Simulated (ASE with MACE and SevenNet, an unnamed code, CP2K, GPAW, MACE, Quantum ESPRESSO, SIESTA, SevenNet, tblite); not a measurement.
**Rock-salt LaS, size series (64 atoms) in machine-learned potentials**

Wanted: machine-learned potentials inputs and outputs for rock-salt LaS, size series (64 atoms), checked against a plane-wave reference.

Main program and level: ASE with MACE and SevenNet; the method is named at each step.

## Step 1: Starting point

The cell holds 64 atoms: 32 La and 32 S. Its edges and angles: a = 11.708 Å, b = 11.708 Å, c = 11.708 Å, α = 90.0°, β = 90.0°, γ = 90.0°. It derives from LaS (rock-salt), repeated 2×2×2. Rock-salt LaS (a = 5.854 Å), 2 x 2 x 2 conventional cells; every coordinate displaced by a Gaussian of 0.03 Å. Then every atom was moved at random, 0.05 Å r.m.s. a Cartesian component.

The yardstick, on the same geometry:

```
method                 : Kohn-Sham DFT, PBE, SSSP efficiency 1.3.0 pseudopotentials, plane waves (Quantum ESPRESSO 7.5); sssp-pbe-1.3.0-efficiency, cutoffs 60/480 Ry, Γ point
r.m.s. force component : 0.4581 eV/Å
longest force          : 1.866 eV/Å
pressure               : 3.432 GPa
time                   : 26 min on 4 MPI ranks of Arm Neoverse N1, shared host
CPU time               : 1.8 h
```

## Step 2: MACE MPA-0 medium potential

Method: machine-learned interatomic potential MACE MPA-0 medium, trained on PBE(+U) plane-wave data.

Input file run.py:

```python
import numpy as np
from ase.io import read
import mlip  # loads the published weights by name

atoms = read("structure.xyz")
atoms.calc = mlip.calc("mace-mpa-0-medium")
energy = atoms.get_potential_energy()
forces = atoms.get_forces()
print(f"energy {energy:.6f} eV")
print("forces (eV/A)")
for i, (a, f) in enumerate(zip(atoms, forces)):
    print(f"{i:4d} {a.symbol:2s} {f[0]:10.5f} {f[1]:10.5f} {f[2]:10.5f}")
stress = -atoms.get_stress(voigt=False) * 160.21766
print("stress (GPa, compression positive)")
for row in stress:
    print(" ".join(f"{x:10.4f}" for x in row))
```

Input file structure.xyz:

```xyz
64
Lattice="11.70800 0.00000 0.00000 0.00000 11.70800 0.00000 0.00000 0.00000 11.70800" Properties=species:S:1:pos:R:3 pbc="T T T"
La 0.02400 0.02330 0.02740
S 2.83181 0.05070 11.70777
La 0.03372 2.91541 2.89316
S 2.92911 2.81624 2.91424
La 2.95159 0.07001 2.92466
S 0.04145 11.65789 2.98402
La 2.98835 2.93040 0.10432
S 0.05034 3.03097 0.12844
La 0.01440 0.05034 5.83691
S 2.89515 11.66456 5.76783
La 11.67557 2.96798 8.75676
S 2.80910 2.90651 8.85066
La 2.95135 11.68423 8.83439
S 0.06100 0.02740 8.75290
La 2.91998 3.07241 5.74160
S 11.69196 3.02219 5.80998
La 11.68564 5.85985 11.63319
S 2.95639 5.86887 0.10514
La 0.10432 8.78884 3.09267
S 2.81472 8.76836 2.88895
La 2.93215 5.81771 2.90042
S 0.00796 5.82801 3.00193
La 2.99432 8.77117 0.03629
S 11.70027 8.82725 11.67159
La 11.58823 5.88023 5.89381
S 3.02043 5.92870 5.84335
La 11.62874 8.85183 8.82350
S 2.95334 8.80805 8.73674
La 2.90241 5.98337 8.83146
S 0.02072 5.68716 8.72258
La 2.92161 8.82526 5.88175
S 0.02587 8.77737 5.79253
La 5.83913 11.61387 11.70133
S 8.71473 0.04110 0.01967
La 5.81326 2.89773 2.87092
S 8.72375 2.95674 2.96856
La 8.82783 11.66421 2.86366
S 5.84897 0.03419 2.84785
La 8.85125 2.87092 11.70624
S 5.84744 2.98191 0.04952
La 5.88233 0.00831 5.88538
S 8.83732 11.68693 5.88608
La 5.87531 2.94292 8.74798
S 8.83298 2.90639 8.85511
La 8.81753 0.01171 8.74435
S 5.79066 0.07446 8.72867
La 8.84083 2.96704 5.82297
S 5.98045 2.96856 5.86278
La 5.90001 5.83363 0.02166
S 8.83907 5.95387 0.08547
La 5.88163 8.82830 2.96224
S 8.72761 8.71825 2.96341
La 8.79388 5.92788 2.80149
S 5.87144 5.81794 2.91342
La 8.70841 8.72164 0.03700
S 5.85330 8.75618 11.61761
[... 4 atom lines left out ...]
La 8.80746 5.79768 8.75466
S 5.93432 5.82485 8.76039
La 8.81425 8.84422 5.82180
S 5.76537 8.82561 5.85622
```

Launch:

```console
> OMP_NUM_THREADS=1 python run.py > output.txt
```

The program printed:

```text
energy -426.344874 eV
forces (eV/A)
   0 La   -0.47957    0.12047   -0.05817
   1 S     0.61631   -0.31140    0.04252
   2 La   -0.22457   -0.07388    0.54372
   3 S    -0.02097    0.97384    0.17025
   4 La   -0.10469   -0.79476   -0.21019
   5 S    -0.11886    0.30840   -0.35865
   6 La   -0.36206    0.14742   -0.54822
   7 S    -0.06264   -0.52459   -0.99119
   8 La   -0.01672   -0.05668    0.16052
   9 S     0.35610    0.69050    0.61961
  10 La    0.12287   -0.78537    0.28553
  11 S     0.76462    0.34448   -0.38392
  12 La   -0.22542    0.16626   -0.40878
  13 S    -0.30200   -0.03255    0.24256
  14 La    0.16429   -0.77713    0.72029
  15 S     0.31650   -0.37657    0.18276
  16 La    0.35204    0.30709    0.39912
  17 S    -0.07970   -0.04624   -0.67461
  18 La   -1.22205   -0.18761   -1.50304
  19 S     1.17263    0.06505    0.33663
  20 La    0.02671   -0.06332    0.42701
  21 S    -0.01384    0.19061   -0.49897
  22 La   -0.39409    0.18376   -0.42046
  23 S     0.02425   -0.14581    0.51211
[...]
56 La    0.39632    0.30704   -0.64438
  57 S     0.47491   -0.22963    0.25769
  58 La    0.61378    0.05459   -0.44824
  59 S    -0.69565   -0.02241    0.45393
  60 La    0.03918    0.28543    0.23385
  61 S    -0.49095    0.27402    0.42158
  62 La   -0.32494   -0.26016    0.09300
  63 S     0.58786   -0.18795    0.05585
stress (GPa, compression positive)
    1.6399     0.0193    -0.0134
    0.0193     1.6511    -0.0441
   -0.0134    -0.0441     1.8246
```

Banners, paths, timers and routine set-up lines are dropped from the logs unmarked, and long logs keep their key lines alone; longer cuts are marked.

Numbers from this run, and their distance from the reference:

* r.m.s. force component: 0.4568 eV/Å
* r.m.s. difference of force components: 82.54 meV/Å
* longest difference of force vectors: 275.5 meV/Å
* force difference over r.m.s. force: 18.02 %
* slope of forces against the reference's: 0.9808
* correlation of force components: 0.9837
* pressure: 1.705 GPa
* pressure difference: -1.726 GPa

Length of the force difference by element (eV/Å):

| element | atoms | mean | most |
| --- | --- | --- | --- |
| La | 32 | 0.16 | 0.28 |
| S | 32 | 0.098 | 0.22 |

The surroundings of La7, picked at random, nearest first, numbered as they follow in the input and with coordinates relative to it.

| atom | x | y | z | distance (Å) | bonds | Fx | Fy | Fz (eV/Å) |
| --- | --- | --- | --- | --- | --- | --- | --- | --- |
| La7 | 0.00 | 0.00 | 0.00 | 0.00 | 6 | -0.36 | 0.15 | -0.55 |
| S4 | -0.06 | -0.11 | 2.81 | 2.81 | 6 | -0.02 | 0.97 | 0.17 |
| S40 | 2.86 | 0.05 | -0.05 | 2.86 | 6 | 0.35 | -0.55 | -0.53 |
| S2 | -0.16 | -2.88 | -0.10 | 2.89 | 6 | 0.62 | -0.31 | 0.04 |
| S18 | -0.03 | 2.94 | 0.00 | 2.94 | 6 | -0.08 | -0.05 | -0.67 |
| S8 | -2.94 | 0.10 | 0.02 | 2.94 | 6 | -0.06 | -0.52 | -0.99 |
| S12 | -0.18 | -0.02 | -2.96 | 2.97 | 6 | 0.76 | 0.34 | -0.38 |
| La35 | 2.82 | -0.03 | 2.77 | 3.95 | 6 | 0.19 | 0.16 | 0.54 |
| La5 | -0.04 | -2.86 | 2.82 | 4.02 | 6 | -0.10 | -0.79 | -0.21 |

Atoms are counted from 1 here, from 0 in the log.

Forces lie 18 % from the reference's.

## Step 3: SevenNet l3i5 potential

Method: machine-learned interatomic potential SevenNet l3i5, trained on PBE(+U) plane-wave data.

run.py: that of step 2 with these lines changed.

```diff
@@ -5,3 +5,3 @@
 atoms = read("structure.xyz")
-atoms.calc = mlip.calc("mace-mpa-0-medium")
+atoms.calc = mlip.calc("7net-l3i5")
 energy = atoms.get_potential_energy()
```

structure.xyz is that of step 2.

The program printed:

```text
energy -425.795135 eV
forces (eV/A)
   0 La   -0.56064    0.19392   -0.05093
   1 S     0.67720   -0.36420    0.08849
   2 La   -0.30925   -0.10931    0.59148
   3 S    -0.00301    1.07133    0.16790
   4 La   -0.09407   -0.85696   -0.25108
   5 S    -0.13288    0.32216   -0.39523
   6 La   -0.29851    0.18421   -0.41815
   7 S    -0.05118   -0.59898   -1.01203
   8 La   -0.03354   -0.04210    0.15276
   9 S     0.36386    0.76926    0.63219
  10 La    0.04324   -0.86476    0.27987
  11 S     0.76464    0.41121   -0.42207
  12 La   -0.22062    0.09839   -0.44498
  13 S    -0.30824    0.05229    0.26688
  14 La    0.21445   -0.62618    0.64943
  15 S     0.34430   -0.41475    0.14670
  16 La    0.35922    0.38186    0.36322
  17 S    -0.11685   -0.08864   -0.73392
  18 La   -1.21558   -0.24547   -1.38321
  19 S     1.30572    0.11661    0.34555
  20 La    0.06174   -0.16222    0.45258
  21 S    -0.01033    0.23358   -0.51719
  22 La   -0.38162    0.20855   -0.46445
  23 S     0.03394   -0.18968    0.63301
[...]
56 La    0.36531    0.24898   -0.59197
  57 S     0.42071   -0.24526    0.22968
  58 La    0.59737    0.07914   -0.56367
  59 S    -0.78445   -0.01582    0.48094
  60 La    0.12535    0.20491    0.17378
  61 S    -0.52381    0.31266    0.49548
  62 La   -0.30287   -0.24006    0.05945
  63 S     0.62772   -0.21839    0.11068
stress (GPa, compression positive)
    1.7819     0.0119    -0.0298
    0.0119     1.7958    -0.0285
   -0.0298    -0.0285     1.9756
```

Compared with the plane-wave run:

| Item | Value |
| --- | --- |
| r.m.s. force component | 0.4795 eV/Å |
| r.m.s. difference of force components | 77.42 meV/Å |
| longest difference of force vectors | 263.5 meV/Å |
| force difference over r.m.s. force | 16.9 % |
| slope of forces against the reference's | 1.033 |
| correlation of force components | 0.9874 |
| pressure | 1.851 GPa |
| pressure difference | -1.581 GPa |

Against the first run (18 %), the force difference from the reference is 17 %.

## Step 4: MACE MP-0b2 small potential

Method: machine-learned interatomic potential MACE MP-0b2 small, trained on PBE(+U) plane-wave data.

run.py: that of step 3 with these lines changed.

```diff
@@ -5,3 +5,3 @@
 atoms = read("structure.xyz")
-atoms.calc = mlip.calc("7net-l3i5")
+atoms.calc = mlip.calc("mace-mp-0b2-small")
 energy = atoms.get_potential_energy()
```

structure.xyz is that of step 3.

The program printed:

```text
energy -422.921593 eV
forces (eV/A)
   0 La   -0.66527    0.24054   -0.09285
   1 S     0.75231   -0.34988    0.12314
   2 La   -0.33607   -0.19304    0.60744
   3 S     0.00687    1.06467    0.16451
   4 La   -0.08605   -1.04623   -0.26446
   5 S    -0.14573    0.33691   -0.40595
   6 La   -0.29189    0.19958   -0.56463
   7 S    -0.00137   -0.62798   -1.01509
   8 La    0.01409    0.02185    0.22384
   9 S     0.35917    0.73222    0.66282
  10 La    0.06760   -0.95051    0.22962
  11 S     0.79306    0.36194   -0.34521
  12 La   -0.21170    0.16037   -0.42499
  13 S    -0.26444    0.14522    0.22503
  14 La    0.16816   -0.63597    0.71849
  15 S     0.29241   -0.42723    0.14032
  16 La    0.44087    0.48000    0.27828
  17 S    -0.12216   -0.10747   -0.77310
  18 La   -1.20373   -0.25294   -1.46026
  19 S     1.33313    0.15567    0.39850
  20 La    0.01946   -0.08773    0.48783
  21 S    -0.00704    0.21058   -0.47124
  22 La   -0.42550    0.21402   -0.42639
  23 S     0.02200   -0.23585    0.64605
[...]
56 La    0.36201    0.35190   -0.62148
  57 S     0.39934   -0.19540    0.14094
  58 La    0.65069    0.06540   -0.57505
  59 S    -0.85884   -0.06310    0.44624
  60 La    0.12401    0.27128    0.20375
  61 S    -0.52174    0.27798    0.56109
  62 La   -0.34664   -0.25193    0.07704
  63 S     0.61379   -0.24326    0.13778
stress (GPa, compression positive)
    1.6676     0.0214    -0.0247
    0.0214     1.6887    -0.0601
   -0.0247    -0.0601     1.8644
```

Compared with the plane-wave run:

* r.m.s. force component: 0.4948 eV/Å
* r.m.s. difference of force components: 101.1 meV/Å
* longest difference of force vectors: 284 meV/Å
* force difference over r.m.s. force: 22.07 %
* slope of forces against the reference's: 1.059
* correlation of force components: 0.9804
* pressure: 1.74 GPa
* pressure difference: -1.692 GPa

Against the first run (18 %), the force difference from the reference is 22 %.

## Step 5: All runs compared

Differences are against the plane-wave reference, forces as r.m.s. over components; share is that over the reference's r.m.s. force, slope the least-squares factor from reference forces to these. Total energies of different programs have different zeros and aren't compared.

| run | Δ force, r.m.s. (meV/Å) | share (%) | slope | Δ pressure (GPa) | cores | CPU time | memory (GiB) |
| --- | --- | --- | --- | --- | --- | --- | --- |
| reference | - | - | - | - | 4 | 1.8 h | 11 |
| MACE MPA-0 medium potential | 82.5 | 18.0 | 0.981 | -1.73 | 1 | - | - |
| SevenNet l3i5 potential | 77.4 | 16.9 | 1.033 | -1.58 | 1 | - | - |
| MACE MP-0b2 small potential | 101 | 22.1 | 1.059 | -1.69 | 1 | - | - |

CPU time is summed over cores on a shared host, where runs went side by side, so it is rough. Memory under MPI is the largest rank's times the ranks.

## Step 6: What came out

```
nearest in forces : SevenNet l3i5 potential, 17 %
```

In words: Machine-learned potentials differ by 17 % (SevenNet l3i5 potential) to 22 % (MACE MP-0b2 small potential); they were trained on other programs' data. The reference's pressure holds the uncorrected Pulay stress of its 60 Ry basis, so small pressure differences, and their order, may be the reference's own error. Machine-learned potentials mimic data converged in k, so the reference's own k-point error enters their differences. The reference's pressure of 3.4 GPa belongs to a cell and atoms that aren't relaxed at this level. The electronic-structure runs sample only Γ, in a cell whose shortest periodic width is 12 Å, which is coarse for a cell with partly filled levels. Spin–orbit coupling is left out, which matters for the levels of the heavy elements.

[Also dropped from logs without a mark: logging warnings of Python, and SIESTA's first energy breakdown and zero terms.]

[Logs are printed without paths, hosts, clocks, repeated set-up lines and the standing remarks that a program may print on its own settings, such as how far it seeks lower states.]

[Hosts, paths, dates, database ids (printed as entryN), source tags and the programs' standing remarks are cut or masked in the printed files.]
